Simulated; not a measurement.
**FeCu2GeS4: which magnetic order is lowest**

Does FeCu2GeS4 prefer parallel or opposed moments?

Calculated with an electronic-structure code; PBEsol with U = 7.8 eV on Cu d and U = 5.85 eV on Fe d; plane-wave spin-polarised DFT, collinear, default PAW files, self-consistent single point.

### Step 1. Set-up

It takes space group I-4 (No. 82, tetragonal). The conventional cell has a = 5.313 Å, b = 5.313 Å, c = 10.594 Å, α = 90.00°, β = 90.00°, γ = 90.00°. Fe has 4 S at 2.28 Å nearest. Nearest to Cu lie 4 S at 2.30 Å. Nearest to Cu lie 4 S at 2.31 Å. Ge has 4 S at 2.30 Å nearest. Nearest to S lie 1 Fe at 2.28 Å and 1 Ge at 2.30 Å and 2 Cu at 2.30 to 2.31 Å. Farther neighbours and most contacts between anions are not listed.

Structure file:

```cif
data_structure
_symmetry_space_group_name_H-M 'P 1'
_symmetry_Int_Tables_number 1
_cell_length_a 6.4938
_cell_length_b 6.4938
_cell_length_c 6.4938
_cell_angle_alpha 131.708
_cell_angle_beta 131.708
_cell_angle_gamma 70.691
_cell_volume 149.50
loop_
_atom_site_label
_atom_site_type_symbol
_atom_site_fract_x
_atom_site_fract_y
_atom_site_fract_z
_atom_site_occupancy
Fe1 Fe 0.75000 0.25000 0.50000 1
Cu2 Cu 0.25000 0.75000 0.50000 1
Cu3 Cu 0.00000 0.00000 0.00000 1
Ge4 Ge 0.50000 0.50000 0.00000 1
S5 S 0.12356 0.12614 0.50189 1
S6 S 0.62425 0.62167 0.49811 1
S7 S 0.37833 0.87644 0.00258 1
S8 S 0.87386 0.37575 0.99742 1
```

### Step 2. Start 1: ferro +++

The first start has every moment pointing the same way.

input.yaml reads:

```yaml
crystal:
  lattice:
    - [-2.656364, 2.656364, 5.296821]
    - [2.656364, -2.656364, 5.296821]
    - [2.656364, 2.656364, -5.296821]
  atoms:
    - { symbol: Fe, position: [0.75, 0.25, 0.5], spin: 4.0 }
    - { symbol: Cu, position: [0.25, 0.75, 0.5], spin: 1.0 }
    - { symbol: Cu, position: [0.0, 0.0, 0.0], spin: 1.0 }
    - { symbol: Ge, position: [0.5, 0.5, 0.0] }
    - { symbol: S, position: [0.123558, 0.126136, 0.501888] }
    - { symbol: S, position: [0.624248, 0.62167, 0.498112] }
    - { symbol: S, position: [0.37833, 0.876442, 0.002578] }
    - { symbol: S, position: [0.873864, 0.375752, 0.997422] }
magnetization:
  spin_polarized: true
kpoints:
  mp_grid: { grid: [8, 8, 8] }
hamiltonian:
  xc: pbesol
  hubbard:
    sites:
      - { species: Cu, l: d, u_eff: 7.8 }
      - { species: Fe, l: d, u_eff: 5.85 }
    projectors: ortho-atomic
scf:
  occupations: { method: fermi_dirac, width: 0.05 }
checkpoint:
  write: ground.run
  compress: false
  write_wavefunctions: false
  write_every: 100000
```

The run is started by

```console
$ dft run input.yaml --threads 4 --pin off --max-ram 8192MiB --backend cpu --events-out ev --progress --plain --runs-dir out
```

Numbers of over 12 decimals in the logs are rounded to 6 here.

The program printed:

```text
Engine: dft, aarch64-unknown-linux-gnu
Pseudopotentials: kind: paw
Pseudopotential: Fe, paw, valence charge 16, recommended cutoff 420 eV (normal), Fe.paw
Pseudopotential: Cu, paw, valence charge 19, recommended cutoff 420 eV (normal), Cu.paw
Pseudopotential: Ge, paw, valence charge 14, recommended cutoff 420 eV (normal), Ge.paw
Pseudopotential: S, paw, valence charge 6, recommended cutoff 420 eV (normal), S.paw
Functional definition: PBEsol
  exchange = pbesol_x
  correlation = pbesol_c
Crystal: 8 atoms, lattice volume = 149.503 Å³
Basis set: ecut = 420 eV, 2913 PW (Γ)
Bands: 59, of which v1, the nominal top of the filled ones, is band 46 counted from 1 (45 counted from 0)
Symmetry: 4 space group operations
Space group: I-4 (ITA 82), of the structure as read, at distance tolerance 5.3e-5 Å
Magnetic group: BNS 82.39 (UNI 699), of the structure as read, at distance tolerance 5.3e-5 Å
k-points: 78 of 512 (time reversal used)
Non-local potential: Fe, projectors of the file, l = 0: 3, l = 1: 2, l = 2: 3, l = 3: 1
Non-local potential: Cu, projectors of the file, l = 0: 3, l = 1: 2, l = 2: 3, l = 3: 1
Non-local potential: Ge, projectors of the file, l = 0: 2, l = 1: 2, l = 2: 3, l = 3: 1
Non-local potential: S, projectors of the file, l = 0: 2, l = 1: 2, l = 2: 2
PAW form: soft (Blöchl's): semilocal exchange-correlation on the pseudo side does not see the compensation charge
PAW frozen core: Fe, regenerated for the run's functional, and the local potential with it (the file was generated under x = pbe(κ = 0.804, μ = 0.219515), c = pbe(β = 0.066725))
PAW frozen core: Cu, regenerated for the run's functional, and the local potential with it (the file was generated under x = pbe(κ = 0.804, μ = 0.219515), c = pbe(β = 0.066725))
PAW frozen core: Ge, regenerated for the run's functional, and the local potential with it (the file was generated under x = pbe(κ = 0.804, μ = 0.219515), c = pbe(β = 0.066725))
PAW frozen core: S, regenerated for the run's functional, and the local potential with it (the file was generated under x = pbe(κ = 0.804, μ = 0.219515), c = pbe(β = 0.066725))
PAW one-centre angular grid: Fe, 590 points (default); XC on 64 Gauss nodes
PAW one-centre angular grid: Cu, 590 points (default); XC on 64 Gauss nodes
PAW one-centre angular grid: Ge, 590 points (default); XC on 64 Gauss nodes
PAW one-centre angular grid: S, 110 points (default); XC on 64 Gauss nodes
Initial density: superposition of atomic densities (chi_scale 0.1, normalization cell, long waves kept (reshape's long-wave potential 0.03 eV rms))
Starting moments: Σ|m| = 6 μB on 3 of 8 sites
Initial wavefunctions: pseudopotential atomic-orbital guess
Functional: x = pbesol(κ = 0.804, μ = 0.123457), c = pbesol(β = 0.046)
SCF iter   1: F=—  HF=-25422.259596 eV  |F-HF|=—  |Δ(HF+E_count)|=         —  Δρ=1.90e-1 (↑9.39e-2 ↓1.90e-1)  dr2=1.16e2  dr2_m=7.92e0  M=3.953 μB ∫|m|=4.025 μB  β_m=0.30  ethr=3.10e-3  ⟨swp⟩=6.4  Hψ=34697  notcnv=0  defer=21
preconditioner: auto → Kerker (q_TF=auto, 2.516 Å⁻¹)  [metal: Δε(μ)=0.010 eV  Ē_g=12.142 eV  σ=0.050 eV  W_gap=0.05  n_scr=36 (ndim 8)  ℏωp=25.0 eV  f_vac=0.000  D(μ)=5.79/eV (n_scr^D=44)]
spin=Collinear: Kerker preconditioning applied to the charge; magnetization (m = ρ↑ − ρ↓) channel mixes plain (no charge-response kernel on spin).
SCF iter   2: F=—  HF=-25420.832801 eV  |F-HF|=—  |Δ(HF+E_count)|=    1.43e0  Δρ=1.20e-1 (↑4.53e-2 ↓1.20e-1)  dr2=1.97e1  dr2_m=4.79e0  M=4.141 μB ∫|m|=4.753 μB  β_m=0.30  ethr=3.10e-3  ⟨swp⟩=4.0  Hψ=24193  notcnv=0  defer=875
SCF iter   3: F=—  HF=-25417.689281 eV  |F-HF|=—  |Δ(HF+E_count)|=    3.14e0  Δρ=5.65e-2 (↑3.13e-2 ↓5.65e-2)  dr2=2.49e0  dr2_m=2.04e0  M=4.002 μB ∫|m|=4.283 μB  β_m=0.30  ethr=3.10e-3  ⟨swp⟩=3.0  Hψ=19490  notcnv=0  defer=791
SCF iter   4: F=—  HF=-25418.072032 eV  |F-HF|=—  |Δ(HF+E_count)|=   3.83e-1  Δρ=3.83e-2 (↑3.83e-2 ↓2.71e-2)  dr2=2.72e0  dr2_m=9.05e-1  M=3.997 μB ∫|m|=4.057 μB  β_m=0.30  ethr=2.70e-3  ⟨swp⟩=2.6  Hψ=18486  notcnv=0  defer=771
SCF iter   5: F=—  HF=-25418.125360 eV  |F-HF|=—  |Δ(HF+E_count)|=   5.33e-2  Δρ=2.93e-2 (↑1.68e-2 ↓2.93e-2)  dr2=2.16e-1  dr2_m=7.15e-1  M=4.000 μB ∫|m|=4.096 μB  β_m=0.30  ethr=2.70e-3  ⟨swp⟩=2.1  Hψ=15116  notcnv=0  defer=990
SCF iter   6: F=—  HF=-25418.484396 eV  |F-HF|=—  |Δ(HF+E_count)|=   3.59e-1  Δρ=2.38e-2 (↑1.21e-2 ↓2.38e-2)  dr2=3.17e-1  dr2_m=4.11e-1  M=4.000 μB ∫|m|=4.087 μB  β_m=0.30  ethr=2.35e-4  ⟨swp⟩=2.3  Hψ=11887  notcnv=0  defer=895
SCF iter   7: F=—  HF=-25418.632195 eV  |F-HF|=—  |Δ(HF+E_count)|=   1.48e-1  Δρ=1.47e-2 (↑1.09e-2 ↓1.47e-2)  dr2=5.74e-2  dr2_m=2.21e-1  M=4.000 μB ∫|m|=4.064 μB  β_m=0.30  ethr=2.35e-4  ⟨swp⟩=2.1  Hψ=12325  notcnv=0  defer=895
Mixer restart at iter 7: flushing history
spin-set hold released at iteration 7 (site moments contracting): the magnetisation degrees of freedom join the quasi-Newton model from the next iteration; the mixer history was flushed
SCF iter   8: F=—  HF=-25418.741187 eV  |F-HF|=—  |Δ(HF+E_count)|=   1.09e-1  Δρ=9.98e-3 (↑8.91e-3 ↓9.98e-3)  dr2=1.71e-2  dr2_m=1.21e-1  M=4.000 μB ∫|m|=4.053 μB  β_m=0.65  ethr=6.24e-5  ⟨swp⟩=2.0  Hψ=13749  notcnv=0  defer=1097
SCF iter   9: F=—  HF=-25418.903583 eV  |F-HF|=—  |Δ(HF+E_count)|=   1.62e-1  Δρ=4.52e-3 (↑3.02e-3 ↓4.52e-3)  dr2=6.76e-2  dr2_m=1.67e-3  M=4.000 μB ∫|m|=4.053 μB  β_m=0.53  ethr=1.86e-5  ⟨swp⟩=2.5  Hψ=16569  notcnv=0  defer=1097
[...]
SCF iter  19: F=—  HF=-25418.887349 eV  |F-HF|=—  |Δ(HF+E_count)|=   1.40e-4  Δρ=3.59e-5 (↑3.59e-5 ↓3.43e-5)  dr2=4.52e-6  dr2_m=5.63e-8  M=4.000 μB ∫|m|=4.051 μB  β_m=0.81  ethr=7.78e-9  ⟨swp⟩=3.4  Hψ=17689  notcnv=0  defer=1010
SCF iter  20: F=—  HF=-25418.887352 eV  |F-HF|=—  |Δ(HF+E_count)|=   2.88e-6  Δρ=2.63e-5 (↑2.41e-5 ↓2.63e-5)  dr2=2.68e-6  dr2_m=2.90e-8  M=4.000 μB ∫|m|=4.051 μB  β_m=0.67  ethr=4.92e-9  ⟨swp⟩=2.4  Hψ=15678  notcnv=0  defer=1010
SCF iter  21: F=—  HF=-25418.887352 eV  |F-HF|=—  |Δ(HF+E_count)|=   5.44e-7  Δρ=1.03e-5 (↑1.03e-5 ↓9.52e-6)  dr2=4.98e-7  dr2_m=7.50e-9  M=4.000 μB ∫|m|=4.051 μB  β_m=0.83  ethr=2.91e-9  ⟨swp⟩=2.0  Hψ=11511  notcnv=0  defer=1010
SCF iter  22: F=—  HF=-25418.887352 eV  |F-HF|=—  |Δ(HF+E_count)|=   3.20e-8  Δρ=7.77e-6 (↑7.26e-6 ↓7.77e-6)  dr2=2.28e-7  dr2_m=1.19e-9  M=4.000 μB ∫|m|=4.051 μB  β_m=0.67  ethr=5.42e-10  ⟨swp⟩=2.0  Hψ=15068  notcnv=0  defer=1010
SCF iter  23: F=-25418.887352 eV  HF=-25418.887352 eV  |F-HF|=1.86e-8  |Δ(HF+E_count)|=   3.18e-8  Δρ=2.49e-6 (↑2.27e-6 ↓2.49e-6)  dr2=3.09e-8  dr2_m=1.14e-10  M=4.000 μB ∫|m|=4.051 μB  ethr=1.09e-10  ⟨swp⟩=1.0  Hψ=22501  notcnv=0
SCF 1 converged in 23 iterations: F = -25418.887352 eV  dr2 = 3.09e-8
  greatest PAW one-centre occupation: 1.004 electrons in one spin orbital (limit 2), on the Fe atom at site 0 (counted from 0), in its partial waves of l = 1
Symmetry: 2 space group operations
k-points: 150 of 512 (time reversal used)
Initial density: read from a saved state, or passed on in memory by an earlier SCF of this step, an earlier step, the calling program or the single point that the run made first
Starting moments: Σ|m| = 6 μB on 3 of 8 sites; this step starts from the density that it was given
Initial wavefunctions: those read from a saved state, or passed on in memory by an earlier step or the calling program
iter 1 solved again at ethr=3.36e-11 eV; its pass at ethr=1.09e-6 eV (dr2=3.09e-8 eV) is discarded
SCF iter   1: F=—  HF=-25418.887352 eV  |F-HF|=—  |Δ(HF+E_count)|=         —  Δρ=2.50e-6 (↑2.28e-6 ↓2.50e-6)  dr2=3.09e-8  dr2_m=1.15e-10  M=4.000 μB ∫|m|=4.051 μB  ethr=3.36e-11  ⟨swp⟩=1.0  Hψ=80595  notcnv=0
preconditioner: auto → Resta (q_TF=auto, 2.516 Å⁻¹)  ε∞=4.6  [insulator: Δε(μ)=0.932 eV  Ē_g=13.165 eV  σ=0.050 eV  W_gap=1.00  n_scr=36 (ndim 8)  ℏωp=25.0 eV  f_vac=0.033  D(μ)=0.00/eV (n_scr^D=0)  ε∞_Penn≈4.6]
spin=Collinear: Resta preconditioning applied to the charge; magnetization (m = ρ↑ − ρ↓) channel mixes plain (no charge-response kernel on spin).
SCF iter   2: F=—  HF=-25418.886379 eV  |F-HF|=—  |Δ(HF+E_count)|=   9.72e-4  Δρ=3.52e-4 (↑2.53e-4 ↓3.52e-4)  dr2=3.06e-4  dr2_m=4.55e-6  M=4.000 μB ∫|m|=4.051 μB  ethr=1.09e-6  ⟨swp⟩=1.0  Hψ=62128  notcnv=0
SCF iter   3: F=—  HF=-25418.887349 eV  |F-HF|=—  |Δ(HF+E_count)|=   9.69e-4  Δρ=2.34e-5 (↑1.88e-5 ↓2.34e-5)  dr2=3.09e-6  dr2_m=3.18e-7  M=4.000 μB ∫|m|=4.051 μB  ethr=5.59e-7  ⟨swp⟩=1.0  Hψ=37731  notcnv=0
SCF iter   4: F=-25418.887352 eV  HF=-25418.887352 eV  |F-HF|=4.16e-9  |Δ(HF+E_count)|=   3.14e-6  Δρ=1.01e-6 (↑8.76e-7 ↓1.01e-6)  dr2=3.22e-9  dr2_m=7.88e-11  M=4.000 μB ∫|m|=4.051 μB  ethr=1.09e-10  ⟨swp⟩=1.0  Hψ=36603  notcnv=0
SCF 2 converged in 4 iterations: F = -25418.887352 eV  dr2 = 3.22e-9
an SCF along what the orbitals of the run's state read of its open shells (or to have them read: on a GPU, or by another smearing), with 2 of the crystal's symmetry operations given up (150 k-points in place of 78), reached no lower state that the run goes on to. This is no proof of a minimum
SCF converged after 23 iterations
Magnetization: 4.0000 μB (48.0000 up, 44.0000 down)
Absolute magnetization: 4.0520 μB (∫|ρ↑−ρ↓|, with the PAW one-centre terms)
Spin contamination: 0.0213 ħ² per cell (⟨S²⟩ above its minimum at these occupations)
Per-site moments (μB) at R_I (Å): [(3.375917, 0.941980), (0.022926, 0.948529), (0.017942, 0.953166), (0.00912875, 0.948397), (0.027906, 0.941980), (0.027906, 0.941980), (0.027906, 0.941980), (0.027906, 0.941980)]
Free energy (F): -25418.887352 eV
Harris-Foulkes:  -25418.887352 eV  (|F-HF|=1.86e-8)
Internal energy: -25418.887351 eV  (E = F + TS)
E sigma→0 (E₀):  -25418.887351 eV
Entropy (-TS):   -0.000001 eV (-0.000 meV/atom)
Fermi energy:    8.345380 eV
--- Per-component energies (eV) ---
  E_band       = -1588.864710
  E_kinetic    = 1483.813355
  E_local      = -17353.533282  (includes V_loc(G=0)·N_el)
  E_nonlocal   = 1576.995442
  E_hartree    = 7581.982048
  E_xc         = -748.277855
  E_vxc        = -788.180771  (∫ρ·V_xc dr)
  E_hubbard    = 2.228477  (on-site DFT+U / exact-exchange correction)
  E_vhub       = -91.255503  (the Hubbard potential's part of the band-sum identity)
  E_paw        = -8932.657039  (= ΣΔE_a)
  E_vpaw       = -1580.651705  (= ΣTr[D̂ρ^β])
  E_aug_tail   = 0.001504  (compensation charges beyond the density's cutoff)
  E_ewald      = -9031.197340
  E_core_change = 1.757339  (= ΣΔE_core)
  E_smearing   = -0.000001  (= −TS)
  E_closure    = 0.000000  (closes the sum)
  Σ components = -25418.887352   (vs F -25418.887352, Δ=0.00e0)
Occupation matrices written to <dir>
```

Wall time 3.9 min (4 threads of Arm Neoverse V1, shared host); peak memory 6 GiB.

Reading the cycles: dr2 is the Hartree energy of the density residual (eV), the measure of convergence; HF is the Harris–Foulkes estimate of the energy, which meets the free energy F at convergence.

Site moment by atom:

```tsv
atom	site moment (μB)
Fe1	3.38
Cu2	0.02
Cu3	0.02
Ge4	0.01
S5	0.03
S6	0.03
S7	0.03
S8	0.03
```

The run ends ferromagnetic, with moments up to 3.38 μB; some typed moments fell under 0.15 μB.

### Step 3. Order 2, typed as ferri +−−

Opposed moments come next; the k mesh has the same density, so that energies compare.

To compare like with like, the orbital state of the lowest run so far is carried over.

input.yaml reads:

```yaml
crystal:
  lattice:
    - [-2.656364, 2.656364, 5.296821]
    - [2.656364, -2.656364, 5.296821]
    - [2.656364, 2.656364, -5.296821]
  atoms:
    - { symbol: Fe, position: [0.75, 0.25, 0.5], spin: 4.0 }
    - { symbol: Cu, position: [0.25, 0.75, 0.5], spin: -1.0 }
    - { symbol: Cu, position: [0.0, 0.0, 0.0], spin: -1.0 }
    - { symbol: Ge, position: [0.5, 0.5, 0.0] }
    - { symbol: S, position: [0.123558, 0.126136, 0.501888] }
    - { symbol: S, position: [0.624248, 0.62167, 0.498112] }
    - { symbol: S, position: [0.37833, 0.876442, 0.002578] }
    - { symbol: S, position: [0.873864, 0.375752, 0.997422] }
magnetization:
  spin_polarized: true
kpoints:
  mp_grid: { grid: [8, 8, 8] }
hamiltonian:
  xc: pbesol
  hubbard:
    occupation_matrices:
      a0_more:
        matrix:
          - [0.996, 0.0, 0.0, 0.0, 0.0]
          - [0.0, 0.9919, 0.0, 0.0, 0.0]
          - [0.0, 0.0, 0.9919, 0.0, 0.0]
          - [0.0, 0.0, 0.0, 0.9888, 0.0042]
          - [0.0, 0.0, 0.0, 0.0042, 0.9882]
      a0_less:
        matrix:
          - [0.0503, 0.0, 0.0, 0.0, 0.0]
          - [0.0, 0.142, 0.0, 0.0, 0.0]
          - [0.0, 0.0, 0.142, 0.0, 0.0]
          - [0.0, 0.0, 0.0, 0.8974, -0.2297]
          - [0.0, 0.0, 0.0, -0.2297, 0.1705]
      a1_more:
        matrix:
          - [0.993, 0.0, 0.0, 0.0, 0.0]
          - [0.0, 0.9885, 0.0, 0.0, 0.0]
          - [0.0, 0.0, 0.9885, 0.0, 0.0]
          - [0.0, 0.0, 0.0, 0.9902, -0.0035]
          - [0.0, 0.0, 0.0, -0.0035, 0.9869]
      a1_less:
        matrix:
          - [0.9921, 0.0, 0.0, 0.0, 0.0]
          - [0.0, 0.9848, 0.0, 0.0, 0.0]
          - [0.0, 0.0, 0.9848, 0.0, 0.0]
          - [0.0, 0.0, 0.0, 0.99, -0.0035]
          - [0.0, 0.0, 0.0, -0.0035, 0.9862]
      a2_more:
        matrix:
          - [0.9885, 0.0, 0.0, 0.0, 0.0]
          - [0.0, 0.9877, 0.0, 0.0, 0.0]
          - [0.0, 0.0, 0.9877, 0.0, 0.0]
          - [0.0, 0.0, 0.0, 0.9947, 0.0001]
          - [0.0, 0.0, 0.0, 0.0001, 0.989]
      a2_less:
        matrix:
          - [0.9885, 0.0, 0.0, 0.0, 0.0]
          - [0.0, 0.9861, 0.0, 0.0, 0.0]
          - [0.0, 0.0, 0.9861, 0.0, 0.0]
          - [0.0, 0.0, 0.0, 0.9939, 0.001]
          - [0.0, 0.0, 0.0, 0.001, 0.9851]
    sites:
      - { site: 0, l: d, u_eff: 5.85, starting_ns: [{ spin: up, occupation_matrix: a0_more }, { spin: down, occupation_matrix: a0_less }] }
      - { site: 1, l: d, u_eff: 7.8, starting_ns: [{ spin: up, occupation_matrix: a1_less }, { spin: down, occupation_matrix: a1_more }] }
      - { site: 2, l: d, u_eff: 7.8, starting_ns: [{ spin: up, occupation_matrix: a2_less }, { spin: down, occupation_matrix: a2_more }] }
    projectors: ortho-atomic
scf:
  occupations: { method: fermi_dirac, width: 0.05 }
  lower_state_search: "off"
checkpoint:
  write: ground.run
  compress: false
  write_wavefunctions: false
  write_every: 100000
```

The program printed:

```text
[...]
Crystal: 8 atoms, lattice volume = 149.503 Å³
Basis set: ecut = 420 eV, 2913 PW (Γ)
Bands: 59, of which v1, the nominal top of the filled ones, is band 46 counted from 1 (45 counted from 0)
Symmetry: 4 space group operations
[...]
k-points: 78 of 512 (time reversal used)
[...]
Starting moments: Σ|m| = 6 μB on 3 of 8 sites
[...]
SCF iter   1: F=—  HF=-25422.220057 eV  |F-HF|=—  |Δ(HF+E_count)|=         —  Δρ=1.46e-1 (↑2.58e-2 ↓1.46e-1)  dr2=4.65e1  dr2_m=5.52e0  M=2.639 μB ∫|m|=3.253 μB  β_m=0.30  ethr=3.10e-3  ⟨swp⟩=5.7  Hψ=33203  notcnv=0  defer=185
[...]
SCF iter  15: F=-25418.887351 eV  HF=-25418.887351 eV  |F-HF|=3.22e-8  |Δ(HF+E_count)|=   5.35e-7  Δρ=4.06e-6 (↑2.43e-6 ↓4.06e-6)  dr2=2.32e-8  dr2_m=4.10e-9  M=4.000 μB ∫|m|=4.051 μB  ethr=1.09e-10  ⟨swp⟩=1.2  Hψ=25205  notcnv=0
SCF 1 converged in 15 iterations: F = -25418.887351 eV  dr2 = 2.32e-8
[...]
SCF converged after 15 iterations
Magnetization: 4.0000 μB (48.0000 up, 44.0000 down)
Absolute magnetization: 4.0520 μB (∫|ρ↑−ρ↓|, with the PAW one-centre terms)
[...]
Per-site moments (μB) at R_I (Å): [(3.375907, 0.941980), (0.022926, 0.948529), (0.017933, 0.953166), (0.0091403, 0.948397), (0.027903, 0.941980), (0.027903, 0.941980), (0.027903, 0.941980), (0.027903, 0.941980)]
Free energy (F): -25418.887351 eV
[...]
Internal energy: -25418.887351 eV  (E = F + TS)
E sigma→0 (E₀):  -25418.887351 eV
Entropy (-TS):   -0.000001 eV (-0.000 meV/atom)
Fermi energy:    8.345349 eV
[...]
--- Specified on-site occupations, and those of the state reported ---
  electrons in the specified blocks: 26.1313 specified, 26.1314 found
  site 2 (l=d) ↓: largest change of an orbital's occupation 0.0042; electrons 4.9476 specified, 4.9397 found; spectral distance 0.0040
  site 2 (l=d) ↑: largest change of an orbital's occupation 0.0041; electrons 4.9397 specified, 4.9477 found; spectral distance 0.0041
[...]
Occupation matrices written to <dir>
```

It took 58 s on 4 threads; peak memory 1.4 GiB.

Site moment by atom:

```tsv
atom	site moment (μB)
Fe1	3.38
Cu2	0.02
Cu3	0.02
Ge4	0.01
S5	0.03
S6	0.03
S7	0.03
S8	0.03
```

The run ends ferromagnetic, with moments up to 3.38 μB; some typed moments fell under 0.15 μB.

[end of part 1 of 3]

[Logs and program files are shortened in this print: banners, set-up blocks, solver, clock and traceback lines can be left out without a mark of their own.]

[Logs are printed without paths, hosts, clocks, repeated set-up lines and the standing remarks that a program may print on its own settings, such as how far it seeks lower states.]

[Hosts, paths, dates, database ids (printed as entryN), source tags and the programs' standing remarks are cut or masked in the printed files.]

[Where a cell is said to come from a database of computed structures, the database is the Materials Project.]
